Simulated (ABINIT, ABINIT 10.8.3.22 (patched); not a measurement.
# Completion of the band sum in GW: CaO (Fm-3m)

Aim: few bands, with and without a completion of the sum over empty states, for CaO (Fm-3m).

Program: ABINIT 10.8.3.22 (patched build). Level of theory: PBE and many-body steps on it, plane waves. Results are calculated unless marked as measured.

**1. The structure**

Symmetry: Fm-3m, No. 225, cubic system. The conventional cell has a = 4.807 Å, b = 4.807 Å, c = 4.807 Å, α = 90.00°, β = 90.00°, γ = 90.00°. Ca has 6 O at 2.40 Å nearest. Nearest to O lie 6 Ca at 2.40 Å. Farther neighbours and most contacts between anions are not listed.

The cell and positions are those that the Materials Project relaxed with its own functionals (PBE, PBE+U or r2SCAN), kept fixed.

**2. Empty states on the mesh, 4×4×4 mesh, 50 bands**

This step: ABINIT 10.8.3.22 (patched build); DFT, PBE, plane waves, norm-conserving pseudopotentials.

The sums over transitions need many empty states on a uniform mesh; this step solves for them.

Input file run.abi:

```
acell 3*1.0 Angstrom
rprim 
  -0.000000000000 2.403555696000 2.403555696000
  2.403555696000 -0.000000000000 2.403555696000
  2.403555696000 2.403555696000 -0.000000000000
ntypat 2
znucl 20 8
natom 2
typat 1 2
xred 
  0.000000000000 0.000000000000 0.000000000000
  0.500000000000 0.500000000000 0.500000000000
pp_dirpath "pseudos"
pseudos "Ca.upf, O.upf"
ecut 36
ngkpt 4 4 4
nshiftk 1
shiftk 0 0 0
kptopt 1
chksymbreak 0
iscf -2
irdden 1
istwfk *1
nband 50
nbdbuf 4
tolwfr 1e-09
nstep 60
prtvol 0
indata_prefix "in"
outdata_prefix "out"
tmpdata_prefix "tmp"
```

Run with:

```console
abinit run.abi > log
```

Numbers of over 12 decimals in the logs are rounded to 6 here.

Output:

```text
.Version 10.8.3.22 of ABINIT. v10.8.2 released Aug 2026.

 Symmetries : space group Fm -3 m (#225); Bravais cF (face-center cubic)
[... echo of the input left out ...]
== DATASET  1 ==================================================================
-   mpi_nproc: 1, omp_nthreads: -1 (-1 if OMP is not activated)

--- !DatasetInfo
iteration_state: {dtset: 1, }
dimensions: {natom: 2, nkpt: 8, mband: 50, nsppol: 1, nspinor: 1, nspden: 1, mpw: 1964, }
cutoff_energies: {ecut:  36.0, pawecutdg:  -1.0, }
[...]
1.95063    1.95063    1.95063    1.99996    2.30554    2.30554    2.30554    2.33112
   2.41726    2.41726    2.41726    2.42411    2.42411    2.42411    2.48729    2.48730
   2.48731    2.52135
 prteigrs : prtvol=0 or 1, do not print more k-points.

== END DATASET(S) ==============================================================
================================================================================

 -outvars: echo values of variables after computation  --------
            nband          50
             nkpt           8
          spgroup         225
 [... the other variables as echoed above ...]

 Calculation completed.
```

It took 16 s on 1 MPI rank of Arm Neoverse V1, shared host; peak memory 0.07 GiB.

This step gave:

```
gap                                                           : 3.662 eV
k of the valence top                                          : 0, 0, 0
k of the conduction bottom                                    : 0.5, 0.5, 0
least direct gap                                              : 4.035 eV
k points computed                                             : 8
lowest point of the top converged band, above the valence top : 59.3537 eV
```

On this mesh the gap is 3.662 eV.

The density comes from a self-consistent run that is not shown.

**3. Screening, 4×4×4 mesh, 46 bands, screening to 152.4 eV**

The RPA dielectric matrix is built and inverted for each q.

This step: RPA screening on PBE, plane waves, norm-conserving pseudopotentials.

Changes to run.abi since step 2:

```diff
@@ -20,10 +20,11 @@
 chksymbreak 0
-iscf -2
-irdden 1
 istwfk *1
-nband 50
-nbdbuf 4
-tolwfr 1e-09
-nstep 60
-prtvol 0
+occopt 1
+irdwfk 1
+optdriver 3
+nband 46
+ecuteps 5.6
+inclvkb 2
+awtr 1
+symchi 1
 indata_prefix "in"
```

Run with:

```console
abinit run.abi > log
```

Output:

```text
.Version 10.8.3.22 of ABINIT. v10.8.2 released Aug 2026.

 Symmetries : space group Fm -3 m (#225); Bravais cF (face-center cubic)
[... echo of the input left out ...]
== DATASET  1 ==================================================================
-   mpi_nproc: 1, omp_nthreads: -1 (-1 if OMP is not activated)

--- !DatasetInfo
iteration_state: {dtset: 1, }
dimensions: {natom: 2, nkpt: 8, mband: 46, nsppol: 1, nspinor: 1, nspden: 1, mpw: 1964, }
cutoff_energies: {ecut:  36.0, pawecutdg:  -1.0, }
electrons: {nelect:   1.60000000E+01, charge:   0.00000000E+00, occopt:   1.00000000E+00, tsmear:   1.00000000E-02, }

 SCREENING: Calculation of the susceptibility and dielectric matrices

 Based on a program developped by R.W. Godby, V. Olevano, G. Onida, and L. Reining.
 Incorporated in ABINIT by V. Olevano, G.-M. Rignanese, and M. Torrent.
.Using double precision arithmetic ; gwpc =  8

[... cell and pseudopotentials left out ...]
--------------------------------------------------------------------------------

 ==== K-mesh for the wavefunctions ====
 Number of points in the irreducible wedge :     8
[... list of points left out ...]
 Together with 48 symmetry operations and time-reversal symmetry
 yields    64 points in the full Brillouin Zone.

 ==== Q-mesh for the screening function ====
 Number of points in the irreducible wedge :     8
[... list of points left out ...]
 Together with 48 symmetry operations and time-reversal symmetry
 yields    64 points in the full Brillouin Zone.

 setmesh: FFT mesh size selected  =    24x   24x   24
          total number of points  =        13824

 vcoul_init : cutoff-mode = AUXILIARY_FUNCTION
 q-points for optical limit:   1
     1)      0.000010    0.000020    0.000030

- screening: taking advantage of time-reversal symmetry
- Maximum band index for partially occupied states nbvw = 8
- Remaining bands to be divided among processors   nbcw = 38
- Number of bands treated by each node ~38

 Number of electrons calculated from density =   16.0000; Expected =   16.0000
 average of density, n =  0.085375
 r_s =    1.4088
 omega_plasma =   28.1852 [eV]

 calculating chi0 at frequencies [eV] :
  1    0.000000E+00    0.000000E+00
  2    0.000000E+00    2.818519E+01

--------------------------------------------------------------------------------
  q-point number  1        q = ( 0.000000, 0.000000, 0.000000) [r.l.u.]
--------------------------------------------------------------------------------
[... chi0 elements left out ...]
 For q-point:  0.000010 0.000020 0.000030
  dielectric constant =   3.6793
  dielectric constant without local fields =   4.0312

  Average fulfillment of the sum rule on Im[epsilon] for q-point    1 :     51.81  [%]
[... wings left out ...]
  q-point number  2        q = ( 0.250000, 0.000000, 0.000000) [r.l.u.]
--------------------------------------------------------------------------------
[... chi0 elements left out ...]
  Average fulfillment of the sum rule on Im[epsilon] for q-point    2 :     68.48  [%]

 [... 6 further q-points ...]
```

Elapsed: 14 s, on 1 MPI rank; peak memory 0.15 GiB.

Numbers from this step:

```
ε∞ with local fields, on this mesh, along the program's q direction : 3.679
the same without local fields                                       : 4.031
plasma frequency                                                    : 28.19 eV
plane waves in the screening matrix                                 : 113
```

Local fields lower ε∞ by 9 %. On a Γ-centred mesh this coarse the value itself is usually too large, while a short band sum pulls it down.

**4. 46 bands**

The self-energy is evaluated for the states that the input lists, and the levels follow from it, in one-shot runs by the linearised quasiparticle equation.

This step: G0W0 on PBE, plane waves, norm-conserving pseudopotentials.

Changes to run.abi since step 3:

```diff
@@ -23,8 +23,17 @@
 irdwfk 1
-optdriver 3
+optdriver 4
 nband 46
+gwcalctyp 0
+ecutsigx 36
+symsigma 1
+nkptgw 2
+kptgw 
+  0.0000000000 0.0000000000 0.0000000000
+  0.5000000000 0.5000000000 0.0000000000
+bdgw 
+  6 12
+  7 10
 ecuteps 5.6
-inclvkb 2
-awtr 1
-symchi 1
+irdscr 1
+ppmodel 1
 indata_prefix "in"
```

Run with:

```console
abinit run.abi > log
```

Output:

```text
.Version 10.8.3.22 of ABINIT. v10.8.2 released Aug 2026.

 Symmetries : space group Fm -3 m (#225); Bravais cF (face-center cubic)
[... echo of the input left out ...]
== DATASET  1 ==================================================================
-   mpi_nproc: 1, omp_nthreads: -1 (-1 if OMP is not activated)

--- !DatasetInfo
iteration_state: {dtset: 1, }
dimensions: {natom: 2, nkpt: 8, mband: 46, nsppol: 1, nspinor: 1, nspden: 1, mpw: 1964, }
cutoff_energies: {ecut:  36.0, pawecutdg:  -1.0, }
electrons: {nelect:   1.60000000E+01, charge:   0.00000000E+00, occopt:   1.00000000E+00, tsmear:   1.00000000E-02, }

 SIGMA: Calculation of the GW corrections

 Based on a program developped by R.W. Godby, V. Olevano, G. Onida, and L. Reining.
 Incorporated in ABINIT by V. Olevano, G.-M. Rignanese, and M. Torrent.
.Using double precision arithmetic ; gwpc =  8

[... cell and pseudopotentials left out ...]
--------------------------------------------------------------------------------

 ==== K-mesh for the wavefunctions ====
 Number of points in the irreducible wedge :     8
[... list of points left out ...]
 Together with 48 symmetry operations and time-reversal symmetry
 yields    64 points in the full Brillouin Zone.

 ==== Q-mesh for screening function ====
 Number of points in the irreducible wedge :     8
[... list of points left out ...]
 Together with 48 symmetry operations and time-reversal symmetry
 yields    64 points in the full Brillouin Zone.

 vcoul_init : cutoff-mode = AUXILIARY_FUNCTION
 q-points for optical limit:   1
     1)      0.000010    0.000020    0.000030
 setmesh: FFT mesh size selected  =    36x   36x   36
          total number of points  =        46656

 Number of electrons calculated from density =   16.0000; Expected =   16.0000
 average of density, n =  0.085375
 r_s =    1.4088
 omega_plasma =   28.1852 [eV]

 === KS Band Gaps ===
  >>>> For spin  1
   Minimum direct gap =   4.0354 [eV], located at k-point      :   0.5000  0.5000  0.0000
   Fundamental gap    =   3.6617 [eV], Top of valence bands at :   0.0000  0.0000  0.0000
                                       Bottom of conduction at :   0.5000  0.5000  0.0000
 SIGMA fundamental parameters:
 PLASMON POLE MODEL  1
 number of plane-waves for SigmaX                 1917
 number of plane-waves for SigmaC and W            113
 number of plane-waves for wavefunctions          1917
 number of bands                                    46
 number of independent spin polarizations            1
 number of spinorial components                      1
 number of k-points in IBZ                           8
 number of q-points in IBZ                           8
 number of symmetry operations                      48
 number of k-points in BZ                           64
 number of q-points in BZ                           64
 number of frequencies for dSigma/dE                 9
 frequency step for dSigma/dE [eV]                0.25
 number of omega for Sigma on real axis              0
 max omega for Sigma on real axis  [eV]           0.00
 zcut for avoiding poles [eV]                     0.10

 EPSILON^-1 parameters (SCR file):
 dimension of the eps^-1 matrix on file            113
 dimension of the eps^-1 matrix used               113
 number of plane-waves for wavefunctions          1917
 number of bands                                    46
 number of q-points in IBZ                           8
 number of frequencies                               2
 number of real frequencies                          1
 number of imag frequencies                          1

 matrix elements of self-energy operator (all in [eV])

 Perturbative Calculation

--- !SelfEnergy_ee
iteration_state: {dtset: 1, }
kpoint     : [   0.000,    0.000,    0.000, ]
spin       : 1
KS_gap     :    4.745
QP_gap     :    6.052
Delta_QP_KS:    1.308
data: !SigmaeeData |
     Band     E0 <VxcDFT>   SigX SigC(E0)      Z dSigC/dE  Sig(E)    E-E0       E
        6   5.095 -19.399 -24.614   4.505   0.790  -0.266 -19.960  -0.562   4.534
        7   5.095 -19.399 -24.614   4.505   0.790  -0.266 -19.960  -0.562   4.534
        8   5.095 -19.399 -24.614   4.505   0.790  -0.266 -19.960  -0.562   4.534
        9   9.840 -10.909  -6.359  -3.669   0.846  -0.181 -10.163   0.746  10.586
       10  11.332 -13.905  -6.986  -4.239   0.843  -0.187 -11.646   2.259  13.591
       11  11.332 -13.905  -6.986  -4.239   0.843  -0.187 -11.646   2.259  13.591
       12  11.332 -13.905  -6.986  -4.239   0.843  -0.187 -11.646   2.259  13.591

--- !SelfEnergy_ee
iteration_state: {dtset: 1, }
kpoint     : [   0.500,    0.500,    0.000, ]
spin       : 1
KS_gap     :    4.035
QP_gap     :    6.215
Delta_QP_KS:    2.180
data: !SigmaeeData |
     Band     E0 <VxcDFT>   SigX SigC(E0)      Z dSigC/dE  Sig(E)    E-E0       E
        7   4.721 -18.930 -24.281   4.482   0.791  -0.265 -19.617  -0.687   4.035
        8   4.721 -18.930 -24.281   4.482   0.791  -0.265 -19.617  -0.687   4.035
        9   8.757 -11.435  -5.853  -3.828   0.852  -0.174  -9.942   1.493  10.250
       10  13.145 -16.134  -8.827  -4.238   0.835  -0.198 -13.572   2.562  15.707

== END DATASET(S) ==============================================================
================================================================================

 -outvars: echo values of variables after computation  --------
           etotal      0.0000000000E+00
            nband          46
             nkpt           8
          spgroup         225
 [... the other variables as echoed above ...]

 Calculation completed.
```

It took 6.2 s on 1 MPI rank; peak memory 0.16 GiB.

This step gave:

- G0W0 gap on the points computed: 5.716 eV
- starting gap on the mesh: 3.662 eV
- k of the valence top: 0, 0, 0
- k of the conduction bottom: 0.5, 0.5, 0
- Z at the valence top: 0.79
- Z at the conduction bottom: 0.852
- least direct G0W0 gap on the computed points: 6.052 eV

The gap on the mesh goes from 3.66 eV to 5.72 eV, a correction of +2.05 eV.

**5. Screening, 4×4×4 mesh, 16 bands, screening to 152.4 eV**

This step: RPA screening on PBE, plane waves, norm-conserving pseudopotentials.

Changes to run.abi since step 4:

```diff
@@ -23,17 +23,8 @@
 irdwfk 1
-optdriver 4
-nband 46
-gwcalctyp 0
-ecutsigx 36
-symsigma 1
-nkptgw 2
-kptgw 
-  0.0000000000 0.0000000000 0.0000000000
-  0.5000000000 0.5000000000 0.0000000000
-bdgw 
-  6 12
-  7 10
+optdriver 3
+nband 16
 ecuteps 5.6
-irdscr 1
-ppmodel 1
+inclvkb 2
+awtr 1
+symchi 1
 indata_prefix "in"
```

Run with:

```console
abinit run.abi > log
```

Output:

```text
.Version 10.8.3.22 of ABINIT. v10.8.2 released Aug 2026.

 Symmetries : space group Fm -3 m (#225); Bravais cF (face-center cubic)
[... echo of the input left out ...]
== DATASET  1 ==================================================================
-   mpi_nproc: 1, omp_nthreads: -1 (-1 if OMP is not activated)

--- !DatasetInfo
iteration_state: {dtset: 1, }
dimensions: {natom: 2, nkpt: 8, mband: 16, nsppol: 1, nspinor: 1, nspden: 1, mpw: 1964, }
cutoff_energies: {ecut:  36.0, pawecutdg:  -1.0, }
electrons: {nelect:   1.60000000E+01, charge:   0.00000000E+00, occopt:   1.00000000E+00, tsmear:   1.00000000E-02, }

 SCREENING: Calculation of the susceptibility and dielectric matrices

 Based on a program developped by R.W. Godby, V. Olevano, G. Onida, and L. Reining.
 Incorporated in ABINIT by V. Olevano, G.-M. Rignanese, and M. Torrent.
.Using double precision arithmetic ; gwpc =  8

[... cell and pseudopotentials left out ...]
--------------------------------------------------------------------------------

 ==== K-mesh for the wavefunctions ====
 Number of points in the irreducible wedge :     8
[... list of points left out ...]
 Together with 48 symmetry operations and time-reversal symmetry
 yields    64 points in the full Brillouin Zone.

 ==== Q-mesh for the screening function ====
 Number of points in the irreducible wedge :     8
[... list of points left out ...]
 Together with 48 symmetry operations and time-reversal symmetry
 yields    64 points in the full Brillouin Zone.

 setmesh: FFT mesh size selected  =    24x   24x   24
          total number of points  =        13824

 vcoul_init : cutoff-mode = AUXILIARY_FUNCTION
 q-points for optical limit:   1
     1)      0.000010    0.000020    0.000030

- screening: taking advantage of time-reversal symmetry
- Maximum band index for partially occupied states nbvw = 8
- Remaining bands to be divided among processors   nbcw = 8
- Number of bands treated by each node ~8

 Number of electrons calculated from density =   16.0000; Expected =   16.0000
 average of density, n =  0.085375
 r_s =    1.4088
 omega_plasma =   28.1852 [eV]

 calculating chi0 at frequencies [eV] :
  1    0.000000E+00    0.000000E+00
  2    0.000000E+00    2.818519E+01

--------------------------------------------------------------------------------
  q-point number  1        q = ( 0.000000, 0.000000, 0.000000) [r.l.u.]
--------------------------------------------------------------------------------
[... chi0 elements left out ...]
 For q-point:  0.000010 0.000020 0.000030
  dielectric constant =   3.5700
  dielectric constant without local fields =   3.8479

  Average fulfillment of the sum rule on Im[epsilon] for q-point    1 :     16.60  [%]
[... wings left out ...]
  q-point number  2        q = ( 0.250000, 0.000000, 0.000000) [r.l.u.]
--------------------------------------------------------------------------------
[... chi0 elements left out ...]
  Average fulfillment of the sum rule on Im[epsilon] for q-point    2 :     42.76  [%]

 [... 6 further q-points ...]
```

Wall time 4.7 s (1 MPI rank); peak memory 0.12 GiB.

Numbers from this step:

```yaml
eps_infinity_with_local_fields_on_this_mesh_along_the_program_s_q_direction: 3.57
the_same_without_local_fields: 3.848
plasma_frequency: 28.19 eV
plane_waves_in_the_screening_matrix: 113
```

[end of part 1 of 2]

[Paths, hosts, dates, memory and timing lines, banners, echoed tables and standing remarks are left out of the program output.]

[Logs are printed without paths, hosts, clocks, repeated set-up lines and the standing remarks that a program may print on its own settings, such as how far it seeks lower states.]

[Runs of the session that timed out or met a known fault of the program may be left out.]

[Hosts, paths, dates, database ids (printed as entryN), source tags and the programs' standing remarks are cut or masked in the printed files.]

[G0W0 gaps are taken among the corrected bands and points alone; a level outside them can change the order at an edge.]

[Where the unnamed code stands beside ABINIT at settings called matched, ABINIT's density can come from a denser mesh and the files from another edition; pairs whose starting gaps differed by over 0.03 eV were left out, so agreement reads better than it is.]
